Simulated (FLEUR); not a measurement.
# Magnetic state of CrSe2 from several starts, part 2 of 2

Aim: find out whether CrSe2 carries moments, and which collinear order costs least.

FLEUR MaX-R8.1; PBEsol with U = 4.4 eV, J = 0.9 eV on Cr d; all-electron FLAPW, Dirac cores, scalar-relativistic bands.

So far, largest spin moment in the muffin-tin sphere (μB): step 2 (start 1: ferro +) 2.91.

## Step 3: Run 2 (antiferro q=(0,1/2,1/2) +-)

An opposed order shows whether neighbours prefer unlike signs.

This order needs a doubled cell of 6 atoms. Its mesh is not equivalent to the first one. The k list default-1 (kpts.xml, not shown) is a Γ-centred 8×4×4 mesh.

inp.xml

```
<?xml version="1.0" encoding="UTF-8" standalone="no"?>
<fleurInput fleurInputVersion="0.39">
   <comment>
      CrSe2
   </comment>
   <calculationSetup>
      <cutoffs Kmax="3.6" Gmax="10.8" GmaxXC="10.8" numbands="0"/>
      <scfLoop itmax="130" minDistance="0.0001" maxIterBroyd="15" imix="Anderson" alpha="0.05" precondParam="0.0" spinf="2.0" sdNocoIR="T"/>
      <coreElectrons ctail="T" frcor="F" kcrel="0" coretail_lmax="0"/>
      <xcFunctional name="PBEs" relativisticCorrections="F"/>
      <magnetism jspins="2"/>
      <soc l_soc="F" theta="0.0" phi="0.0" spav="F"/>
      <expertModes spex="0" secvar="F"/>
      <geometryOptimization l_f="F" forcealpha="1.0" forcemix="BFGS" epsdisp="0.00001" epsforce="0.00001"/>
      <ldaU l_linMix="F" mixParam="0.05" spinf="1.0"/>
   </calculationSetup>
   <cell>
      <bzIntegration valenceElectrons="92.0" mode="hist" fermiSmearingEnergy="0.00110248">
         <kPointListSelection listName="default-1"/>
         <xi:include xmlns:xi="http://www.w3.org/2001/XInclude" href="kpts.xml"> </xi:include>
      </bzIntegration>
      <xi:include xmlns:xi="http://www.w3.org/2001/XInclude" href="sym.xml"> </xi:include>
      <bulkLattice scale="1.0">
         <bravaisMatrix>
            <row-1>    6.6670781183708128     0.0000000000000000     0.0000000000000000</row-1>
            <row-2>   -6.6670781183708128    11.5477180388949066     0.0000000000000000</row-2>
            <row-3>   -3.3335390591854064     5.7738590194474533    10.9094396806507401</row-3>
         </bravaisMatrix>
      </bulkLattice>
   </cell>
   <atomSpecies>
      <species name="Chromium (3.000" element="Cr" atomicNumber="24">
         <mtSphere radius="2.29" gridPoints="757" logIncrement="0.016"/>
         <atomicCutoffs lmax="8" lnonsphr="6"/>
         <electronConfig flipSpins="F">
            <coreConfig>(1s1/2) (2s1/2) (2p1/2) (2p3/2)</coreConfig>
            <valenceConfig>(3s1/2) (3p1/2) (3p3/2) (4s1/2) (3d3/2) (3d5/2)</valenceConfig>
            <stateOccupation state="(4s1/2)" spinUp="0.5" spinDown="0.5"/>
            <stateOccupation state="(3d3/2)" spinUp="1.0" spinDown="1.0"/>
            <stateOccupation state="(3d5/2)" spinUp="3.0" spinDown="0.0"/>
         </electronConfig>
         <energyParameters s="4" p="4" d="3" f="4"/>
         <ldaU l="2" U="4.4" J="0.9" l_amf="F"/>
         <lo type="SCLO" l="0" n="3" eDeriv="0"/>
         <lo type="SCLO" l="1" n="3" eDeriv="0"/>
      </species>
      <species name="Chromium (-3.000" element="Cr" atomicNumber="24">
         <mtSphere radius="2.29" gridPoints="757" logIncrement="0.016"/>
         <atomicCutoffs lmax="8" lnonsphr="6"/>
         <electronConfig flipSpins="F">
            <coreConfig>(1s1/2) (2s1/2) (2p1/2) (2p3/2)</coreConfig>
            <valenceConfig>(3s1/2) (3p1/2) (3p3/2) (4s1/2) (3d3/2) (3d5/2)</valenceConfig>
            <stateOccupation state="(4s1/2)" spinUp="0.5" spinDown="0.5"/>
            <stateOccupation state="(3d3/2)" spinUp="1.0" spinDown="1.0"/>
            <stateOccupation state="(3d5/2)" spinUp="0.0" spinDown="3.0"/>
         </electronConfig>
         <energyParameters s="4" p="4" d="3" f="4"/>
         <ldaU l="2" U="4.4" J="0.9" l_amf="F"/>
         <lo type="SCLO" l="0" n="3" eDeriv="0"/>
         <lo type="SCLO" l="1" n="3" eDeriv="0"/>
      </species>
      <species name="Selenium (Se)" element="Se" atomicNumber="34">
         <mtSphere radius="2.29" gridPoints="757" logIncrement="0.016"/>
         <atomicCutoffs lmax="8" lnonsphr="6"/>
         <electronConfig flipSpins="F">
            <coreConfig>(1s1/2) (2s1/2) (2p1/2) (2p3/2) (3s1/2) (3p1/2) (3p3/2)</coreConfig>
            <valenceConfig>(4s1/2) (3d3/2) (3d5/2) (4p1/2) (4p3/2)</valenceConfig>
            <stateOccupation state="(4p1/2)" spinUp="0.666667" spinDown="0.666667"/>
            <stateOccupation state="(4p3/2)" spinUp="1.333333" spinDown="1.333333"/>
         </electronConfig>
         <energyParameters s="4" p="4" d="3" f="4"/>
      </species>
   </atomSpecies>
   <atomGroups>
      <atomGroup species="Chromium (3.000">
         <relPos label="                   1">.0000000000 .0000000000 .0000000000</relPos>
         <force calculate="T" relaxXYZ="TTT"/>
      </atomGroup>
      <atomGroup species="Chromium (-3.000">
         <relPos label="                   2">.0000000000 1.000/2.000 .0000000000</relPos>
         <force calculate="T" relaxXYZ="TTT"/>
      </atomGroup>
      <atomGroup species="Selenium (Se)">
         <relPos label="                   3">-1.000/3.000 -.2097588400 -.2471489900</relPos>
         <relPos label="                   5">1.000/3.000 .2097588400 .2471489900</relPos>
         <force calculate="T" relaxXYZ="TTT"/>
      </atomGroup>
      <atomGroup species="Selenium (Se)">
         <relPos label="                   4">-1.000/3.000 .2902411600 -.2471489900</relPos>
         <relPos label="                   6">1.000/3.000 -.2902411600 .2471489900</relPos>
         <force calculate="T" relaxXYZ="TTT"/>
      </atomGroup>
   </atomGroups>
   <output dos="F" band="F" slice="F">
      <bandDOS minEnergy="-.5*Htr" maxEnergy="0.5*Htr" sigma="0.015" storeEVData="T"/>
      <plotting iplot="0" polar="F">
         <plot TwoD="T" vec1="  1.0  0.0  0.0" vec2="  0.0  1.0  0.0" vec3="  0.0  0.0  1.0" zero="  0.0  0.0  0.0" file="plot"/>
      </plotting>
      <moessbauerParams electricFieldGradient="F" isomerShift="F" coreHyperfine="F" valenceHyperfine="F"/>
   </output>
</fleurInput>
```

crystal.txt

```
CrSe2
&input film=F cartesian=F /
3.52806580360  0.00000000000  0.00000000000
-3.52806580360  6.11078922420  0.00000000000
-1.76403290180  3.05539461210  5.77302686280
1.8897261246
1.0 1.0 1.0

6
24 0.00000000000  0.00000000000  0.00000000000 : 3.000
24 0.00000000000  0.50000000000  0.00000000000 : -3.000
34 0.66666666500  0.79024116000  0.75285101000
34 0.66666666500  0.29024116000  0.75285101000
34 0.33333333500  0.20975884000  0.24714899000
34 0.33333333500  0.70975884000  0.24714899000

&kpt div1=8 div2=4 div3=4 gamma=T /
```

Started as:

```bash
$ OMP_NUM_THREADS=1 inpgen -f crystal.txt > inpgen.log  # inp.xml is then edited as shown
$ OMP_NUM_THREADS=1 mpirun -n 4 fleur_MPI > fleur.log
```

The log of the run:

```text
[banner, memory and clock lines left out]
Welcome to FLEUR        (www.flapw.de)
      MaX-Release 8.1          (www.max-centre.eu)

 ========== k-point set info ==========
 Selected k-point list: default-1
 k-point list type: mesh
 8 x 4 x 4
 Number of k points: 68

 ------------Calculation Setup---------------------------
 Number of PE/node        :            4
 Number of OMP-threads    :            1
 k-points in parallel     :            4
 pe's per k-point         :            1
 No of k-point loops      :           17
 Eigenvalue solver        :       lapack
 Number of basis functions:          715
 Approximate size of matrices (H+S) per k-point:         0.008 GB
 no density matrix found ... skipping LDA+U
 Reset of history
 Iteration:     1   Distance:      23.88641066 me/bohr^3
 Iteration:     2   Distance:      19.38667333 me/bohr^3
 Iteration:     3   Distance:      11.95045543 me/bohr^3
 Iteration:     4   Distance:      10.59678767 me/bohr^3
 Iteration:     5   Distance:       7.87749161 me/bohr^3
 Iteration:     6   Distance:       3.02673427 me/bohr^3
 Iteration:     7   Distance:       2.66420333 me/bohr^3
 Iteration:     8   Distance:       1.96531191 me/bohr^3
 Iteration:     9   Distance:       1.05970237 me/bohr^3
 Iteration:    10   Distance:       0.58277814 me/bohr^3
 Iteration:    11   Distance:       0.30007541 me/bohr^3
 Iteration:    12   Distance:       0.21429772 me/bohr^3
 Iteration:    13   Distance:       0.11389968 me/bohr^3
 Iteration:    14   Distance:       0.08452777 me/bohr^3
 Iteration:    15   Distance:       0.04849898 me/bohr^3
 Iteration:    16   Distance:       0.04134575 me/bohr^3
 Iteration:    17   Distance:       0.03779812 me/bohr^3
 Iteration:    18   Distance:       0.03036627 me/bohr^3
 Iteration:    19   Distance:       0.02299585 me/bohr^3
 Iteration:    20   Distance:       0.00664445 me/bohr^3
 Iteration:    21   Distance:       0.00615001 me/bohr^3
 Iteration:    22   Distance:       0.00383046 me/bohr^3
 Iteration:    23   Distance:       0.00136383 me/bohr^3
 Iteration:    24   Distance:       0.00059644 me/bohr^3
 Iteration:    25   Distance:       0.00045771 me/bohr^3
 Iteration:    26   Distance:       0.00036371 me/bohr^3
 Iteration:    27   Distance:       0.00017435 me/bohr^3
 Iteration:    28   Distance:       0.00008417 me/bohr^3

 ********************************************************************
 Run finished successfully
 Stop message:
   all done
 ********************************************************************

--- out.xml (last complete iteration) ---
<iteration numberForCurrentRun="   28" overallNumber="   28">
         [... left out ...]
         <bandgap value="0.0000000421" units="eV"/>
         <sumValenceSingleParticleEnergies value="-85.2382178183" units="Htr"/>
         <FermiEnergy value="0.2051146168" units="Htr"/>
         <valenceDensity>
            <mtCharges spin="1">
               <mtCharge atomType="1" total="7.6644630" s="1.1326824" p="3.1355492" d="3.3806141" f="0.0130619"/>
               <mtCharge atomType="2" total="4.8442065" s="1.1137914" p="3.1131882" d="0.6014447" f="0.0127543"/>
               <mtCharge atomType="3" total="7.0870819" s="0.7834023" p="1.2969328" d="5.0020368" f="0.0035788"/>
               <mtCharge atomType="4" total="7.0828829" s="0.7824796" p="1.2912518" d="5.0028501" f="0.0047583"/>
            </mtCharges>
            <mtCharges spin="2">
               <mtCharge atomType="1" total="4.8442064" s="1.1137914" p="3.1131882" d="0.6014447" f="0.0127543"/>
               <mtCharge atomType="2" total="7.6644631" s="1.1326825" p="3.1355492" d="3.3806143" f="0.0130619"/>
               <mtCharge atomType="3" total="7.0828828" s="0.7824796" p="1.2912518" d="5.0028501" f="0.0047583"/>
               <mtCharge atomType="4" total="7.0870819" s="0.7834023" p="1.2969329" d="5.0020368" f="0.0035788"/>
            </mtCharges>
            <spinDependentCharge spin="1" total="46.0000000" interstitial="5.1514009" mtSpheres="40.8485991"/>
            <spinDependentCharge spin="2" total="46.0000000" interstitial="5.1514009" mtSpheres="40.8485991"/>
            <totalCharge value="92.0000000000"/>
         </valenceDensity>
         [... left out ...]
         <magneticMomentsInMTSpheres units="muBohr">
            <globalMagMoment atomType="1" vec="0.00000   0.00000   2.82026"/>
            <localMagMoment atomType="1" vec="0.00000   0.00000   2.82026"/>
            <globalMagMoment atomType="2" vec="0.00000   0.00000  -2.82026"/>
            <localMagMoment atomType="2" vec="0.00000   0.00000  -2.82026"/>
            <globalMagMoment atomType="3" vec="0.00000   0.00000   0.00420"/>
            <localMagMoment atomType="3" vec="0.00000   0.00000   0.00420"/>
            <globalMagMoment atomType="4" vec="0.00000   0.00000  -0.00420"/>
            <localMagMoment atomType="4" vec="0.00000   0.00000  -0.00420"/>
         </magneticMomentsInMTSpheres>
         [... left out ...]
         <totalEnergy value="   -11813.8687437773" units="Htr">
            <sumOfEigenvalues value="    -6844.1772303723">
               <coreElectrons value="-6758.9390125540"/>
               <valenceElectrons value="-85.2382178183"/>
            </sumOfEigenvalues>
            <densityCoulombPotentialIntegral value="-18335.2029835814"/>
            <densityEffectivePotentialIntegral value="-18913.6072796406"/>
            <chargeDenXCDenIntegral value="-441.0283249868"/>
            <FockExchangeEnergyValence value="0.0000000000"/>
            <FockExchangeEnergyCore value="0.0000000000"/>
         [... left out ...]
            <dftUCorrection value="-0.3676997181"/>
            <tkbTimesEntropy value="0.0003796343"/>
            <freeEnergy value="-11813.8691234116"/>
            <extrapolationTo0K value="-11813.8689335945"/>
         </totalEnergy>
         [... left out ...]
         <ldaUDensityMatrixConvergence>
            <distance spin="1" distance="0.000012"/>
            <distance spin="2" distance="0.000012"/>
         </ldaUDensityMatrixConvergence>
         <densityConvergence units="me/bohr^3">
            <chargeDensity spin="1" distance="0.0000506719"/>
            <chargeDensity spin="2" distance="0.0000499949"/>
            <overallChargeDensity distance="0.0000841682"/>
            <spinDensity distance="0.0000552266"/>
         </densityConvergence>
      </iteration>
```

Run time: 4.1 min. Hardware: 4 MPI ranks of Intel Xeon Platinum 8375C at 2.90GHz (Ice Lake), shared host; peak memory 0.65 GiB.

Spin moment in the muffin-tin sphere by atom:

```
atom  spin moment in the muffin-tin sphere (μB)
 Cr1                                       2.82
 Cr2                                      -2.82
 Se3                                       0.00
 Se4                                       0.00
 Se5                                       0.00
 Se6                                       0.00
```

Numbers from this step:

```
free energy                                                       : -321471.7558 eV
program's band gap on this mesh (in a metal only a level spacing) : 4.21e-8 eV
magnetization                                                     : 0 μB
final state                                                       : antiferromagnetic
```

It lies 68.5 meV a seeded atom over the first start, and its largest moment is 2.82 μB against 2.91 μB.

## Step 4: Start 3: antiferro q=(0,0,1/2) +-

Another pattern of signs weighs the neighbour shells otherwise.

The cell is doubled to 6 atoms to hold this order. The mesh is halved along the doubled vector, so that both cells sample the same points. The k list default-1 (kpts.xml, not shown) is a Γ-centred 8×8×2 mesh.

inp.xml: that of step 3 with these lines changed.

```diff
@@ -24,5 +24,5 @@
          <bravaisMatrix>
-            <row-1>    6.6670781183708128     0.0000000000000000     0.0000000000000000</row-1>
-            <row-2>   -6.6670781183708128    11.5477180388949066     0.0000000000000000</row-2>
-            <row-3>   -3.3335390591854064     5.7738590194474533    10.9094396806507401</row-3>
+            <row-1>    6.6670781183330181     0.0000000000188973     0.0000000000000000</row-1>
+            <row-2>   -3.3335390591665091     5.7738590194852479     0.0000000000000000</row-2>
+            <row-3>    0.0000000000000000     0.0000000000000000    21.8188793613014802</row-3>
          </bravaisMatrix>
@@ -79,3 +79,3 @@
       <atomGroup species="Chromium (-3.000">
-         <relPos label="                   2">.0000000000 1.000/2.000 .0000000000</relPos>
+         <relPos label="                   2">.0000000000 .0000000000 1.000/2.000</relPos>
          <force calculate="T" relaxXYZ="TTT"/>
@@ -83,4 +83,4 @@
       <atomGroup species="Selenium (Se)">
-         <relPos label="                   3">-1.000/3.000 -.2097588400 -.2471489900</relPos>
-         <relPos label="                   5">1.000/3.000 .2097588400 .2471489900</relPos>
+         <relPos label="                   3">-1.000/3.000 1.000/3.000 .3764255050</relPos>
+         <relPos label="                   6">1.000/3.000 -1.000/3.000 -.3764255050</relPos>
          <force calculate="T" relaxXYZ="TTT"/>
@@ -88,4 +88,4 @@
       <atomGroup species="Selenium (Se)">
-         <relPos label="                   4">-1.000/3.000 .2902411600 -.2471489900</relPos>
-         <relPos label="                   6">1.000/3.000 -.2902411600 .2471489900</relPos>
+         <relPos label="                   4">-1.000/3.000 1.000/3.000 -.1235744950</relPos>
+         <relPos label="                   5">1.000/3.000 -1.000/3.000 .1235744950</relPos>
          <force calculate="T" relaxXYZ="TTT"/>
```

crystal.txt

```
CrSe2
&input film=F cartesian=F /
3.52806580358  0.00000000001  0.00000000000
-1.76403290179  3.05539461212  0.00000000000
0.00000000000  0.00000000000  11.54605372560
1.8897261246
1.0 1.0 1.0

6
24 0.00000000000  0.00000000000  0.00000000000 : 3.000
24 0.00000000000  0.00000000000  0.50000000000 : -3.000
34 0.66666666667  0.33333333333  0.37642550500
34 0.66666666667  0.33333333333  0.87642550500
34 0.33333333333  0.66666666667  0.12357449500
34 0.33333333333  0.66666666667  0.62357449500

&kpt div1=8 div2=8 div3=2 gamma=T /
```

The log of the run:

```text
[banner, memory and clock lines left out]
Welcome to FLEUR        (www.flapw.de)
      MaX-Release 8.1          (www.max-centre.eu)

 ========== k-point set info ==========
 Selected k-point list: default-1
 k-point list type: mesh
 8 x 8 x 2
 Number of k points: 20

 [... set-up left out ...]
 no density matrix found ... skipping LDA+U
 Reset of history
 Iteration:     1   Distance:      23.63779536 me/bohr^3
 Iteration:     2   Distance:      20.55723944 me/bohr^3
 Iteration:     3   Distance:      12.29908771 me/bohr^3
 Iteration:     4   Distance:       9.45987830 me/bohr^3
[...]
[... left out ...]
            <freeEnergy value="-11813.8734772427"/>
            <extrapolationTo0K value="-11813.8733437423"/>
         </totalEnergy>
         [... left out ...]
         <ldaUDensityMatrixConvergence>
            <distance spin="1" distance="0.000004"/>
            <distance spin="2" distance="0.000004"/>
         </ldaUDensityMatrixConvergence>
         <densityConvergence units="me/bohr^3">
            <chargeDensity spin="1" distance="0.0000382910"/>
            <chargeDensity spin="2" distance="0.0000351486"/>
            <overallChargeDensity distance="0.0000580154"/>
            <spinDensity distance="0.0000451383"/>
         </densityConvergence>
      </iteration>
```

Wall time 61 s (4 MPI ranks); peak memory 0.37 GiB.

Spin moment in the muffin-tin sphere by atom:

```
atom  spin moment in the muffin-tin sphere (μB)
 Cr1                                       2.94
 Cr2                                      -2.94
 Se3                                       0.18
 Se4                                      -0.18
 Se5                                      -0.18
 Se6                                       0.18
```

Read from the output:

```
free energy                                                       : -321471.8743 eV
program's band gap on this mesh (in a metal only a level spacing) : 2.61e-6 eV
magnetization                                                     : 0 μB
final state                                                       : antiferromagnetic
```

It lies 9.26 meV a seeded atom over the first start, and its largest moment is 2.94 μB against 2.91 μB.

## Step 5: Energies of the orders

Free energies are divided by the number of seeded atoms, so that cells of unlike size compare. Wavevectors q in the names are fractions of the primitive cell's reciprocal vectors.

Orders:

```
                     start                                  final state  typed order kept  energy over the lowest (meV a seeded atom)  largest sphere moment (μB)  net moment (μB a primitive cell)  mesh matched  CPU time (s)
                   ferro +  ferromagnetic, with opposed induced moments               yes                                           0                        2.91                             2.627           yes         140.8
antiferro q=(0,1/2,1/2) +-                            antiferromagnetic               yes                                        68.5                        2.82                                 0            no           977
  antiferro q=(0,0,1/2) +-                            antiferromagnetic               yes                                       9.262                       2.935                                 0           yes           242
```

## Step 6: Results

| Item | Value |
| --- | --- |
| lowest state found | ferromagnetic (typed ferro +) |
| largest site spin moment | 2.91 μB |
| next finished state | antiferromagnetic, 9.26 meV a seeded atom higher |

What this shows: The lowest state found is ferromagnetic, reached from the start ferro +, with moments up to 2.91 μB. The next finished state costs 9.3 meV a seeded atom. The k meshes of the cells are not all equivalent, which blurs small differences. Only 3 starts were tried; other patterns of signs, canted and longer-period orders were not.

[Logs and program files are shortened in this print: banners, set-up blocks, solver, clock and traceback lines can be left out without a mark of their own.]

[Logs are printed without paths, hosts, clocks, repeated set-up lines and the standing remarks that a program may print on its own settings, such as how far it seeks lower states.]

[Hosts, paths, dates, database ids (printed as entryN), source tags and the programs' standing remarks are cut or masked in the printed files.]

[Where a cell is said to come from a database of computed structures, the database is the Materials Project.]
